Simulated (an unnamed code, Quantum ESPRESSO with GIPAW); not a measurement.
# La3YF12: NMR lines of the sites in substituted LaF3

The structure was built from a prototype and need not be the compound's stable phase.

Aim: build a small model, relax it by DFT, and compute the NMR parameters of every atom, sorted by its surroundings. The system is La3YF12, made from LaF3: 1 of 4 La replaced by Y at random.

## 1. Relaxation by DFT

Shieldings move by ppm for hundredths of an ångström, so the atoms must first be relaxed by DFT. Cell and atoms are free.

This step: DFT, PBE, plane-wave PAW, default files, scalar-relativistic, relaxation (unnamed code).

Input file input.yaml:

```yaml
crystal:
  lattice:
    - [0.0, 5.305775, 4.640562]
    - [4.177646, 0.0, 4.640562]
    - [4.177646, 5.305775, 0.0]
  atoms:
    - { symbol: La, position: [0.389745, 0.886286, 0.112128] }
    - { symbol: La, position: [0.88998, 0.381759, 0.613504] }
    - { symbol: La, position: [0.614705, 0.1111, 0.380226] }
    - { symbol: "Y", position: [0.11295, 0.602886, 0.89322] }
    - { symbol: F, position: [0.305696, 0.301074, 0.19386] }
    - { symbol: F, position: [0.813168, 0.807794, 0.687132] }
    - { symbol: F, position: [0.183725, 0.197538, 0.814969] }
    - { symbol: F, position: [0.69115, 0.69543, 0.303651] }
    - { symbol: F, position: [0.215506, 0.966185, 0.528934] }
    - { symbol: F, position: [0.70119, 0.471237, 0.041838] }
    - { symbol: F, position: [0.967532, 0.204083, 0.274457] }
    - { symbol: F, position: [0.457534, 0.718083, 0.780606] }
    - { symbol: F, position: [0.776926, 0.047937, 0.962562] }
    - { symbol: F, position: [0.291482, 0.535151, 0.463325] }
    - { symbol: F, position: [0.536382, 0.282982, 0.719079] }
    - { symbol: F, position: [0.049436, 0.776124, 0.214307] }
kpoints:
  mp_grid: { grid: [2, 2, 2] }
scf:
  occupations: { method: fermi_dirac, width: 0.05 }
hamiltonian:
  xc: pbe
output:
  forces: true
  stress: true
relax:
  f_tol: 0.03
  max_steps: 100
  escape_saddle: false
  cell: { stress_tol: 0.3, fix: [] }
```

Command:

```console
dft run input.yaml --threads 4 --pin off --max-ram 8192MiB --backend cpu --events-out ev --progress --plain --runs-dir out
```

Numbers of over 12 decimals in the logs are rounded to 6 here.

The log of the run:

```text
Engine: dft, aarch64-unknown-linux-gnu
Pseudopotentials: kind: paw
Pseudopotential: La, paw, valence charge 11, recommended cutoff 420 eV (normal), La.paw
Pseudopotential: Y, paw, valence charge 11, recommended cutoff 420 eV (normal), Y.paw
Pseudopotential: F, paw, valence charge 7, recommended cutoff 420 eV (normal), F.paw
Functional definition: PBE
  parameter kappa = 0.804
  parameter beta = 0.066725
  exchange = pbe_x(kappa = kappa, mu = beta*pi^2/3)
  correlation = pbe_c(beta = beta)
Crystal: 16 atoms, lattice volume = 205.722 Å³
Basis set: ecut = 420 eV, 4031 PW (Γ), exchange–correlation on 96×90×96 points (8 copies of the dense FFT grid, shifted against one another)
Bands: 80, of which v1, the nominal top of the filled ones, is band 64 counted from 1 (63 counted from 0)
Symmetry: 1 space group operations
Space group: P1 (ITA 1), of the structure as read, at distance tolerance 5.9e-5 Å
k-points: 8
Non-local potential: La, projectors of the file, l = 0: 3, l = 1: 2, l = 2: 2, l = 3: 3
Non-local potential: Y, projectors of the file, l = 0: 3, l = 1: 2, l = 2: 2, l = 3: 1
Non-local potential: F, projectors of the file, l = 0: 2, l = 1: 2, l = 2: 1
PAW form: soft (Blöchl's): semilocal exchange-correlation on the pseudo side does not see the compensation charge
PAW one-centre angular grid: La, 590 points (default); XC on 64 Gauss nodes
PAW one-centre angular grid: Y, 590 points (default); XC on 64 Gauss nodes
PAW one-centre angular grid: F, 110 points (default); XC on 64 Gauss nodes
Initial density: superposition of atomic densities (neutral atoms: chi_scale 0, normalization atom), corrected by the library's trained network
Initial wavefunctions: pseudopotential atomic-orbital guess
Functional: x = pbe(κ = 0.804, μ = 0.219515), c = pbe(β = 0.066725)
SCF iter   1: F=—  HF=-32329.273308 eV  |F-HF|=—  |Δ(HF+E_count)|=         —  Δρ=1.95e-3  dr2=6.56e-3  ethr=1.77e-3  ⟨swp⟩=4.5  Hψ=2106  notcnv=0
preconditioner: auto → Resta (q_TF=auto, 2.521 Å⁻¹)  ε∞=5.3  [insulator: Δε(μ)=5.449 eV  Ē_g=13.604 eV  σ=0.050 eV  W_gap=1.00  n_scr=60 (ndim 8)  ℏωp=28.4 eV  f_vac=0.005  D(μ)=0.00/eV (n_scr^D=0)  ε∞_Penn≈5.3]
SCF iter   2: F=—  HF=-32329.275323 eV  |F-HF|=—  |Δ(HF+E_count)|=   2.01e-3  Δρ=1.05e-3  dr2=2.05e-3  ethr=5.13e-6  ⟨swp⟩=2.0  Hψ=1196  notcnv=0
SCF iter   3: F=—  HF=-32329.276532 eV  |F-HF|=—  |Δ(HF+E_count)|=   1.21e-3  Δρ=5.42e-4  dr2=4.96e-4  ethr=1.60e-6  ⟨swp⟩=2.2  Hψ=1100  notcnv=0
SCF iter   4: F=—  HF=-32329.276487 eV  |F-HF|=—  |Δ(HF+E_count)|=   4.52e-5  Δρ=1.17e-4  dr2=2.09e-5  ethr=3.87e-7  ⟨swp⟩=2.0  Hψ=1036  notcnv=0
SCF iter   5: F=—  HF=-32329.276711 eV  |F-HF|=—  |Δ(HF+E_count)|=   2.24e-4  Δρ=3.80e-5  dr2=2.26e-6  ethr=1.63e-8  ⟨swp⟩=2.0  Hψ=1014  notcnv=0
SCF iter   6: F=—  HF=-32329.276711 eV  |F-HF|=—  |Δ(HF+E_count)|=   1.71e-7  Δρ=2.41e-5  dr2=7.92e-7  ethr=1.77e-9  ⟨swp⟩=2.0  Hψ=1079  notcnv=0
SCF iter   7: F=-32329.276711 eV  HF=-32329.276711 eV  |F-HF|=4.30e-8  |Δ(HF+E_count)|=   7.55e-8  Δρ=5.76e-6  dr2=5.00e-8  ethr=7.81e-11  ⟨swp⟩=3.0  Hψ=2497  notcnv=0
SCF 1 converged in 7 iterations: F = -32329.276711 eV  dr2 = 5.00e-8
[... from here on, the SCF cycles and remarks between the steps are left out, and one step in 2 is shown ...]
relax step   1: F+E_penalty+E_count = -32329.27671094 eV  Δ(F+E_penalty+E_count) = +0.000e0 eV  max|allowed force component| = 8.743e-1 eV/Å  Δτ_max = 0.0000 Å  P = -2.302 GPa  Ω = 205.722 Å³  (7 SCF iters, dr2 threshold 1.00e-7 eV, accepted)
relax step   2: F+E_penalty+E_count = -32329.41091871 eV  Δ(F+E_penalty+E_count) = -1.342e-1 eV  max|allowed force component| = 6.852e-1 eV/Å  Δτ_max = 0.1938 Å  P = +2.836 GPa  Ω = 197.851 Å³  energy of the carried Pulay correction = +3.512e-2 eV  (7 SCF iters, dr2 threshold 1.60e-6 eV, accepted)
[...]
relax step  72: F+E_penalty+E_count = -32331.67112751 eV  Δ(F+E_penalty+E_count) = -3.860e-3 eV  max|allowed force component| = 6.357e-3 eV/Å  Δτ_max = 0.0245 Å  P = +0.039 GPa  Ω = 277.461 Å³  energy of the carried Pulay correction = -7.769e-4 eV  (7 SCF iters, dr2 threshold 2.87e-7 eV, accepted)
relax step  73: F+E_penalty+E_count = -32331.67327564 eV  Δ(F+E_penalty+E_count) = -2.148e-3 eV  max|allowed force component| = 6.431e-3 eV/Å  Δτ_max = 0.0000 Å  P = +0.049 GPa  Ω = 277.461 Å³  stress off target by 1.77e-1 GPa  SCF on the basis re-selected at this cell (its energy is not comparable with the rows above)  (4 SCF iters)
basis re-selected at this cell: Δ(F+E_penalty+E_count) = -2.148e-3 eV, ΔP = +0.010 GPa vs the last step (what re-selecting the basis moved, of the pressure what is left beyond the Pulay correction that the steps carried, after the strain that the cell walked since its last selection, with what the two solves' SCF thresholds leave and, on support functions, any second-order correction that the steps lacked; it is no m [...]
SCF converged after 4 iterations
Free energy (F): -32331.673276 eV
Harris-Foulkes:  -32331.673276 eV  (|F-HF|=4.06e-9)
Internal energy: -32331.673276 eV  (E = F + TS)
E sigma→0 (E₀):  -32331.673276 eV
Fermi energy:    5.556080 eV
--- Per-component energies (eV) ---
  E_band       = -826.143774
  E_kinetic    = 3356.147978
  E_local      = -9890.106901  (includes V_loc(G=0)·N_el)
  E_nonlocal   = 1217.150154
  E_hartree    = 3700.921318
  E_xc         = -1552.281800
  E_vxc        = -1872.552665  (∫ρ·V_xc dr)
  E_paw        = -21481.754594  (= ΣΔE_a)
  E_vpaw       = -1038.651433  (= ΣTr[D̂ρ^β])
  E_aug_tail   = 0.024783  (compensation charges beyond the density's cutoff)
  E_ewald      = -7681.774214
  E_smearing   = -0.000000  (= −TS)
  E_closure    = 0.000000  (closes the sum)
  Σ components = -32331.673276   (vs F -32331.673276, Δ=0.00e0)
--- Forces (eV/Å), atoms counted from 1 ---
  atom   1  La    -0.00112003     0.00480599     0.00578282
  atom   2  La    -0.00643118    -0.00291086     0.00166084
  atom   3  La     0.00270751    -0.00005748    -0.00373567
  atom   4  Y      0.00084063    -0.00082183    -0.00158701
  atom   5  F      0.00048620    -0.00092038     0.00281401
  atom   6  F      0.00349839    -0.00119728    -0.00460302
  atom   7  F     -0.00361843    -0.00120859     0.00322859
  atom   8  F     -0.00016545    -0.00033087     0.00040262
  atom   9  F      0.00064561     0.00253480     0.00030159
  atom  10  F     -0.00408344    -0.00264729    -0.00191900
  atom  11  F      0.00333283    -0.00437880    -0.00323861
  atom  12  F      0.00148932     0.00101480    -0.00144360
  atom  13  F      0.00163207     0.00005917    -0.00008911
  atom  14  F      0.00503314    -0.00038631     0.00059294
  atom  15  F      0.00053287     0.00030002     0.00050536
  atom  16  F     -0.00477815     0.00614938     0.00133248
  max |Σ_I F_I| component: 5.22e-6 eV/Å
--- Stress (GPa, compression-positive) ---
        0.026338       0.079292       0.068343
        0.079292       0.071160       0.042757
        0.068343       0.042757       0.049717
  P = ⅓ Tr σ = 0.0491 GPa (0.491 kbar)
--- Relaxed structure (63 steps of the walk, 56 accepted, 10 SCFs on fresh bases) ---
  F+E_penalty+E_count = -32331.67327564 eV   max|allowed force component| = 6.431e-3 eV/Å   (the final SCF, on the basis selected at the relaxed cell)
  cell:  # Å, volume = 277.4608 Å³
    - [1.787841, 6.652962, 6.857763]
    - [5.008042, 1.416747, 6.847425]
    - [5.020359, 6.653619, 1.608746]
  atoms:
    - { symbol: La, position: [0.320102, 0.871516, 0.094274] }
    - { symbol: La, position: [0.843196, 0.353650, 0.613218] }
    - { symbol: La, position: [0.622234, 0.125732, 0.343517] }
    - { symbol: Y, position: [0.086215, 0.645108, 0.816765] }
    - { symbol: F, position: [0.241455, 0.224759, 0.472318] }
    - { symbol: F, position: [0.710416, 0.778797, 0.941225] }
    - { symbol: F, position: [0.304380, 0.231269, 0.807883] }
    - { symbol: F, position: [0.966584, 0.508185, 0.202862] }
    - { symbol: F, position: [0.144385, 0.949548, 0.479495] }
    - { symbol: F, position: [0.669949, 0.424551, -0.011708] }
    - { symbol: F, position: [0.839321, 0.182455, 0.322890] }
    - { symbol: F, position: [0.614924, 0.784942, 0.641397] }
    - { symbol: F, position: [0.812091, 0.013885, 0.962308] }
    - { symbol: F, position: [0.270713, 0.567460, 0.455803] }
    - { symbol: F, position: [0.447744, 0.512736, 0.718760] }
    - { symbol: F, position: [0.103399, 0.811054, 0.122789] }
```

The job ended after 2.8 min (4 threads of Arm Neoverse V2, shared host; peak memory 0.95 GiB).

The steps of the relaxation (22 of 73):

```
step  energy less that of the first step (eV)  largest force component (eV/Å)  pressure (GPa)  volume (Å³)
   1                                   0.0000                          0.8743           -2.30       205.72
   4                                  -0.6914                          0.2279           -0.45       207.74
   8                                  -0.8087                          0.1497            0.48       211.33
  11                                  -0.8522                          0.0962            0.23       213.69
  15                                  -0.9037                          0.0257            0.11       219.00
  18                                  -1.2118                          0.4441            0.55       230.48
  22                                  -1.4349                          0.0199            0.31       232.23
  25                                  -1.4353                          0.0281            0.05       234.35
  28                                  -1.4554                          0.1240            0.04       239.28
  32                                  -1.5232                          0.0560           -0.14       246.83
  35                                  -1.5134                          0.0326           -0.04       249.28
  39                                  -1.7407                          0.1575           -0.10       259.90
  42                                  -1.7927                          0.1945           -0.48       263.13
  46                                  -1.8568                          0.0101           -0.01       259.88
  49                                  -2.0659                          0.0476           -0.02       266.77
  52                                  -2.1105                          0.0543            0.15       269.62
  56                                  -2.0988                          0.4612           -0.38       273.05
  59                                  -2.1708                          0.0327           -0.12       270.86
  63                                  -2.2720                          0.4222           -0.02       275.86
  66                                  -2.3076                          0.0117            0.00       275.04
  70                                  -2.3725                          0.0057            0.00       277.22
 73*                                  -2.3966                          0.0064            0.05       277.46
```

Relaxation steps marked * repeat the geometry before them on a plane-wave basis chosen anew for their cell, so energy and pressure can jump there. Other such steps can lie between the rows shown. Relaxation steps 5, 9, 18, 33, 53, 56, 63 were tried and not accepted.

| cell as run | before | after | change |
| --- | --- | --- | --- |
| a (Å) | 7.049 | 9.720 | +37.9 % |
| b (Å) | 6.244 | 8.601 | +37.7 % |
| c (Å) | 6.753 | 8.489 | +25.7 % |
| α (°) | 65.55 | 51.37 | -21.6 % |
| β (°) | 53.74 | 38.84 | -27.7 % |
| γ (°) | 60.71 | 38.60 | -36.4 % |
| volume (Å³/atom) | 12.86 | 17.34 | +34.9 % |

The atoms that moved most (Å, as changes of fractional coordinates times the final cell):

```csv
atom,dx,dy,dz,length
F5,0.901,1.317,-0.515,1.677
F6,0.947,0.966,-0.494,1.440
F15,0.991,-0.266,0.965,1.408
F8,-0.951,0.897,0.445,1.381
F7,0.349,0.803,1.047,1.365
F12,-0.083,0.216,1.313,1.333
F9,-0.459,-0.826,-0.681,1.165
F11,-0.094,-0.561,-0.949,1.107
```

Final coordinates:

```
La Y F
1.0
     1.78784    6.65296    6.85776
     5.00804    1.41675    6.84742
     5.02036    6.65362    1.60875
La Y F
3 1 12
Direct
  0.32010 0.87152 0.09427
  0.84320 0.35365 0.61322
  0.62223 0.12573 0.34352
  0.08621 0.64511 0.81677
  0.24145 0.22476 0.47232
  0.71042 0.77880 0.94123
  0.30438 0.23127 0.80788
  0.96658 0.50819 0.20286
  0.14438 0.94955 0.47950
  0.66995 0.42455 0.98829
  0.83932 0.18245 0.32289
  0.61492 0.78494 0.64140
  0.81209 0.01389 0.96231
  0.27071 0.56746 0.45580
  0.44774 0.51274 0.71876
  0.10340 0.81105 0.12279
```

## 2. Field gradients

Nuclei with spin above ½ feel the field gradient, which sets the width and offset of their lines. It is a ground-state property, so one SCF run gives it.

This step: DFT, PBE, plane waves, default PAW files, scalar-relativistic, field gradients, on the relaxed atoms.

Input file input.yaml:

```yaml
crystal:
  lattice:
    - [1.78784144, 6.65296221, 6.85776266]
    - [5.00804156, 1.41674727, 6.84742477]
    - [5.02035893, 6.65361885, 1.60874581]
  atoms:
    - { symbol: La, position: [0.32010164, 0.87151635, 0.09427374] }
    - { symbol: La, position: [0.84319556, 0.35365029, 0.61321772] }
    - { symbol: La, position: [0.62223423, 0.12573248, 0.34351707] }
    - { symbol: "Y", position: [0.08621469, 0.64510753, 0.81676535] }
    - { symbol: F, position: [0.24145476, 0.22475942, 0.47231775] }
    - { symbol: F, position: [0.71041647, 0.77879715, 0.94122529] }
    - { symbol: F, position: [0.30438048, 0.23126873, 0.80788345] }
    - { symbol: F, position: [0.96658435, 0.50818535, 0.20286236] }
    - { symbol: F, position: [0.14438499, 0.94954841, 0.47949517] }
    - { symbol: F, position: [0.6699491, 0.42455141, -0.01170789] }
    - { symbol: F, position: [0.83932075, 0.18245494, 0.32289038] }
    - { symbol: F, position: [0.61492362, 0.78494187, 0.64139731] }
    - { symbol: F, position: [0.81209072, 0.01388511, 0.96230793] }
    - { symbol: F, position: [0.27071285, 0.56746008, 0.45580311] }
    - { symbol: F, position: [0.44774415, 0.51273551, 0.71876047] }
    - { symbol: F, position: [0.10339865, 0.81105437, 0.12278879] }
kpoints:
  mp_grid: { grid: [3, 3, 3] }
scf:
  occupations: { method: fixed }
hamiltonian:
  xc: pbe
  pseudopotentials: { kind: paw, frozen_core: stored }
output:
  forces: true
  stress: true
  efg: { quadrupole_moments_barn: { La: 0.206 } }
```

Command:

```console
dft run input.yaml --threads 2 --pin off --max-ram 5120MiB --backend cpu --events-out ev --progress --plain --runs-dir out
```

The log of the run:

```text
[... set-up, SCF cycles and energies left out ...]
--- PAW observables at the nuclei: V_zz in 10²¹ V/m², potentials from the cell's mean, atoms counted from 1 ---
  atom   1  La V_zz =   -10.881165   η = 0.2876   by run symmetry: allowed   C_q = -54.1997 MHz
            electrostatic potential = -9870.228996 V   contact ρ = none
  atom   2  La V_zz =    -6.109145   η = 0.6684   by run symmetry: allowed   C_q = -30.4300 MHz
            electrostatic potential = -9870.163162 V   contact ρ = none
  atom   3  La V_zz =   -10.373413   η = 0.8633   by run symmetry: allowed   C_q = -51.6706 MHz
            electrostatic potential = -9870.230655 V   contact ρ = none
  atom   4  Y  V_zz =    -4.886468   η = 0.9982   by run symmetry: allowed
            electrostatic potential = -5711.348881 V   contact ρ = none
  atom   5  F  V_zz =    +3.363682   η = 0.1846   by run symmetry: allowed
            electrostatic potential = -738.039432 V   contact ρ = none
  atom   6  F  V_zz =    +3.767560   η = 0.2042   by run symmetry: allowed
            electrostatic potential = -737.965286 V   contact ρ = none
  atom   7  F  V_zz =    -3.274871   η = 0.8952   by run symmetry: allowed
            electrostatic potential = -737.722791 V   contact ρ = none
  atom   8  F  V_zz =    +4.426058   η = 0.3029   by run symmetry: allowed
            electrostatic potential = -737.892206 V   contact ρ = none
  atom   9  F  V_zz =    -3.122355   η = 0.4972   by run symmetry: allowed
            electrostatic potential = -737.556982 V   contact ρ = none
  atom  10  F  V_zz =    -2.238196   η = 0.0532   by run symmetry: allowed
            electrostatic potential = -737.523162 V   contact ρ = none
  atom  11  F  V_zz =    +2.514716   η = 0.0671   by run symmetry: allowed
            electrostatic potential = -738.258078 V   contact ρ = none
  atom  12  F  V_zz =    -2.959220   η = 0.3111   by run symmetry: allowed
            electrostatic potential = -737.567628 V   contact ρ = none
  atom  13  F  V_zz =    -3.480210   η = 0.5780   by run symmetry: allowed
            electrostatic potential = -737.725785 V   contact ρ = none
  atom  14  F  V_zz =    -2.633888   η = 0.5625   by run symmetry: allowed
            electrostatic potential = -737.610238 V   contact ρ = none
  atom  15  F  V_zz =    +3.885101   η = 0.2226   by run symmetry: allowed
            electrostatic potential = -737.899152 V   contact ρ = none
  atom  16  F  V_zz =    +2.542570   η = 0.3031   by run symmetry: allowed
            electrostatic potential = -738.254802 V   contact ρ = none
```

The job ended after 15 s (2 threads of Intel Xeon at 2.30GHz, shared host; peak memory 0.68 GiB; 25 s of CPU time).

The largest coupling is 54.2 MHz, on La1 (La[8]).

(Part 1 of 2 ends here.)

[Banner, clock, file and message-heading lines were taken out of the pw.x and gipaw.x logs.]

[Logs are printed without paths, hosts, clocks, repeated set-up lines and the standing remarks that a program may print on its own settings, such as how far it seeks lower states.]

[Hosts, paths, dates, database ids (printed as entryN), source tags and the programs' standing remarks are cut or masked in the printed files.]

[Where a shifted k mesh is named, it is that of the shielding runs; field gradients and relaxations by the unnamed code can have run on the unshifted mesh.]

[This study's Quantum ESPRESSO runs used a patched development version (8.0dev).]
